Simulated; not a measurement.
# V_F (0) in a 36-atom cell of YOF (R-3m), part 2 of 2

Wanted: the geometry of V_F at charge 0 in YOF (R-3m), and the states that it brings. We take a cell of 36 host atoms with 1 F taken out.

Plane-wave PAW DFT, PBEsol; relaxation and single points of a defect supercell.

So far. Step 3 (Single point on the relaxed structure): Under PBEsol at the first k-point of a 2×2×2 shifted mesh, the highest filled state is spin up, spread over 11 of 35 atoms, and the lowest empty one, 1.17 eV above it, is spin down, spread over 16 of 35 atoms.

### 3. Single point on the relaxed structure (continued)

Electrostatic potential energy in the bc plane at fractional x = 0.435, through the centre, with atoms of Y and F within 0.45 Å of it. With pseudopotentials it is smooth inside the atoms' cores, unlike the true potential.

Ten even steps from '_' (-36 eV) to '@' (13 eV), each cell a mean:
```
@@@@@@@@@@%%%%%%@@@@@@@@@@@@@@@@%%%%%%@@@@@@@@@@@@@@@@%%%%@@@@@@
@@@@@@@@%%##****##%%@@@@@@@@@@%%**++**##%%@@@@@@@@%%##**++**%%@@
@@@@@@@@##==....--**%%@@@@@@%%**--....==##@@@@@@@@%%++::..::++%%
%%@@@@@@##--______--##@@@@@@%%**::____..++%%@@@@@@%%++______::**
%%@@@@@@%%++______::##%%@@@@@@##--______==##@@@@@@%%**..____..++
%%@@@@@@@@##==....==##%%@@@@@@%%**--..::++%%@@@@@@@@%%++::..::**
@@@@@@@@@@%%##****##%%@@@@@@@@@@%%##****##%%@@@@@@@@@@%%**++**##
@@@@@@@@@@@@@@%%%%%%@@@@@@@@@@@@@@@@%%%%@@@@@@@@@@@@@@@@%%%%%%@@
@@@@@@@@@@@@@@@@%%%%@@@@@@@@@@@@@@@@@@@@@@@@@@@@@@@@@@@@@@@@%%@@
%%@@@@@@@@@@@@%%--::++@@@@@@@@@@@@@@@@@@@@@@@@@@@@@@@@@@@@==::--
++@@@@@@@@@@@@##..__..##@@@@@@@@@@@@@@@@@@@@@@@@@@@@@@@@%%--____
==@@@@@@%%@@@@%%==__..**@@@@@@@@@@@@@@@@@@@@@@@@@@@@@@@@@@**..__
%%@@@@%%%%%%@@@@%%****%%@@@@%%%%@@@@@@@@@@@@@@@@@@%%%%@@@@@@##**
@@@@@@@@%%%%@@@@@@@@@@@@@@@@%%%%%%@@@@@@@@@@@@@@@@%%%%%%@@@@@@@@
@@@@@@@@%%%%@@@@@@@@@@@@@@@@@@%%%%@@@@@@@@@@@@@@@@@@%%%%@@@@@@@@
@@@@@@@@@@%%@@@@@@@@@@@@@@@@@@@@%%@@@@@@@@@@@@@@@@@@%%%%@@@@@@@@
@@@@@@@@@@@@@@@@@@@@@@@@@@@@@@@@@@@@@@@@@@@@@@@@@@@@@@@@@@@@@@@@
@@@@@@@@@@@@@@@@@@@@@@@@@@@@@@@@@@@@@@@@@@@@@@@@@@@@@@@@@@@@@@@@
```
Columns run along b (11.3 Å; values clipped at the 3rd and 97th percentile), rows up along c (6.6 Å). Atoms in or near the plane, at fractional coordinates: Y at (0.25, 0.78), F at (0.29, 0.39), Y at (0.58, 0.78), Y at (0.91, 0.78), F at (0.96, 0.39).

### 4. A variation

The first relaxation is repeated from another random start, with a change in its input.

q0_M1.try0/input.yaml reads:

```yaml
crystal:
  lattice:
    - [-1.8870926, 3.26854026, 0.0]
    - [-3.7741852, 0.0, 0.0]
    - [-1.8870926, 1.08951342, 6.27299346]
  atoms:
    - { symbol: "Y", position: [0.25873487, 0.25873487, 0.22379538] }
    - { symbol: "Y", position: [0.74126513, 0.74126513, 0.77620462] }
    - { symbol: O, position: [0.378469, 0.378469, 0.86459301] }
    - { symbol: O, position: [0.621531, 0.621531, 0.13540699] }
    - { symbol: F, position: [0.86985517, 0.86985517, 0.3904345] }
    - { symbol: F, position: [0.13014483, 0.13014483, 0.6095655] }
  supercell: [2, 3, 1]
  defects: [{ vacancy: 10 }]
basis:
  ecutwfc: 420
  xc_grid: 2
hamiltonian:
  xc: pbesol
kpoints:
  mp_grid: { grid: [1, 1, 1] }
magnetization:
  spin_polarized: true
  initial_magnetization: 1
  spin_locking: { lock_magnetization: hard }
scf:
  occupations: { method: fixed }
  max_iter: 60
output:
  forces: true
  charged_corrections:
    epsilon: [3.57, 3.57, 3.31]
    static_epsilon: [13.25, 13.25, 12.58]
    defect_position: [0.434739, 0.623159, 0.391566]
relax:
  f_tol: 0.02
  max_steps: 40
  random_displacement: { seed: 4211, amplitude: 0.15 }
```

The run is started by

```
$ dft run input.yaml --threads 2 --pin off --max-ram 3768MiB --backend cpu --events-out ev --progress --plain --runs-dir out
```

It took 46 s on 2 threads of Arm Neoverse V2, shared host; peak memory 0.78 GiB.

The change under test: another random start. Keys that steer the run, such as step limits, occupations and the start, can differ too, as the input shows.

Relaxation path:

| step | energy less that of the first step (eV) | largest force component (eV/Å) |
| --- | --- | --- |
| 1 | 0.0000 | 2.4451 |
| 2 | -3.3561 | 1.1183 |
| 3 | -4.0957 | 0.2466 |
| 4 | -3.9342 | 0.6889 |
| 5 | -4.1151 | 0.2063 |
| 6 | -4.1238 | 0.0487 |
| 7 | -4.1230 | 0.0625 |
| 8 | -4.1254 | 0.0053 |

Relaxation steps 4, 7 were tried and not accepted.

The atoms that moved most (Å, from the sites as typed, ahead of the random displacement, the mean shift of all atoms taken out):

| atom | dx | dy | dz | length |
| --- | --- | --- | --- | --- |
| F35 | 0.060 | -0.031 | -0.035 | 0.076 |
| F17 | 0.007 | 0.049 | -0.020 | 0.053 |
| F29 | -0.034 | -0.034 | -0.014 | 0.050 |
| O10 | -0.034 | 0.011 | 0.013 | 0.038 |
| O27 | -0.004 | -0.026 | 0.025 | 0.037 |
| O32 | 0.017 | 0.010 | -0.030 | 0.036 |
| O15 | 0.011 | 0.008 | 0.023 | 0.027 |
| Y8 | -0.016 | -0.007 | 0.019 | 0.026 |

Final coordinates:

```xyz
35
Lattice="-3.7742 6.5371 0.0000 -11.3226 0.0000 0.0000 -1.8871 1.0895 6.2730" Properties=species:S:1:pos:R:3 pbc="T T T"
Y    -1.8906    1.0943    1.3934
Y    -5.7014    3.2595    4.8615
O    -3.7863    2.1918    5.4150
O    -3.8011    2.1667    0.8427
F    -5.6874    3.2736    2.4327
F    -1.9007    1.0843    3.8094
Y    -5.6732    1.0889    1.4053
Y    -9.4717    3.2606    4.8764
O    -7.5686    2.1727    5.4339
O    -7.6034    2.1889    0.8501
F    -5.6741    1.0940    3.8138
Y    -9.4515    1.0823    1.3906
Y   -13.2379    3.2651    4.8583
O   -11.3493    2.1799    5.4105
O   -11.3323    2.1853    0.8604
F   -13.2417    3.2756    2.4450
F    -9.4496    1.1371    3.7918
Y    -3.7807    4.3553    1.3871
Y    -7.5837    6.5367    4.8591
O    -5.6886    5.4445    5.3990
O    -5.6724    5.4493    0.8381
F    -7.5725    6.5405    2.4413
F    -3.7949    4.3508    3.8128
Y    -7.5483    4.3671    1.3852
Y   -11.3495    6.5340    4.8606
O    -9.4504    5.4655    5.4102
O    -9.4604    5.4197    0.8624
F   -11.3582    6.5376    2.4428
F    -7.6028    4.3225    3.7975
Y   -11.3352    4.3595    1.3879
Y   -15.1358    6.5324    4.8522
O   -13.2132    5.4561    5.3818
O   -13.2292    5.4277    0.8248
F   -15.1168    6.5335    2.4379
F   -11.2832    4.3258    3.7772
```

With the change (another random start) the relaxation ends 0.000 eV below the first, level with it.

### 5. What came out

| Quantity | Value |
| --- | --- |
| charge | 0 |
| total moment | 1.00 μB, locked in the input |
| energy gained in the first finished relaxation of this state as set up | 0.84 eV, from the randomly displaced start |
| largest displacement from the ideal sites | 0.07 Å |
| atoms nearest to the centre | Y 2.41, Y 2.42, Y 2.43, Y 2.45, F 2.50, F 2.52, F 2.53 Å |
| highest filled state at the first k-point | spin up, spread over 11 of 35 atoms |
| lowest empty state at the first k-point | 1.17 eV above it, spin down, spread over 16 of 35 atoms |

What this shows: At charge 0 the cell relaxes by 0.84 eV from its start (a figure that depends in part on that start) in its first finished relaxation; after the last one (PBEsol) atoms stand up to 0.07 Å from the ideal sites; at the first k-point the highest filled state is spread over 11 of 35 atoms and the lowest empty one lies 1.17 eV above it. place-levels (PBEsol) holds charge 0 at 1 μB, and puts (+1/0) at 4.21 eV and (0/−1) at 4.58 eV above the valence top, with a gap of 4.95 eV. The energy fell by 0.836 eV from the randomly displaced start; against the sites as typed, F35 ends farthest off, by 0.07 Å, once the mean shift is taken out. With the change (another random start) the relaxation ends 0.000 eV below the first, level with it. What this leaves open: the images are only 6.6 Å apart; PBEsol makes the gap too small and tends to spread out bound carriers; force components of up to 0.30 eV/Å remain in a run at the final settings.

[Logs are printed without paths, hosts, clocks, repeated set-up lines and the standing remarks that a program may print on its own settings, such as how far it seeks lower states.]

[Hosts, paths, dates, database ids (printed as entryN), source tags and the programs' standing remarks are cut or masked in the printed files.]

[A defect's name tells the site on which it was built; relaxed atoms can leave that site.]

[For some hosts the program warned that the k-mesh of the response run may be too coarse for force constants and the static dielectric constant; such warnings are not shown here.]
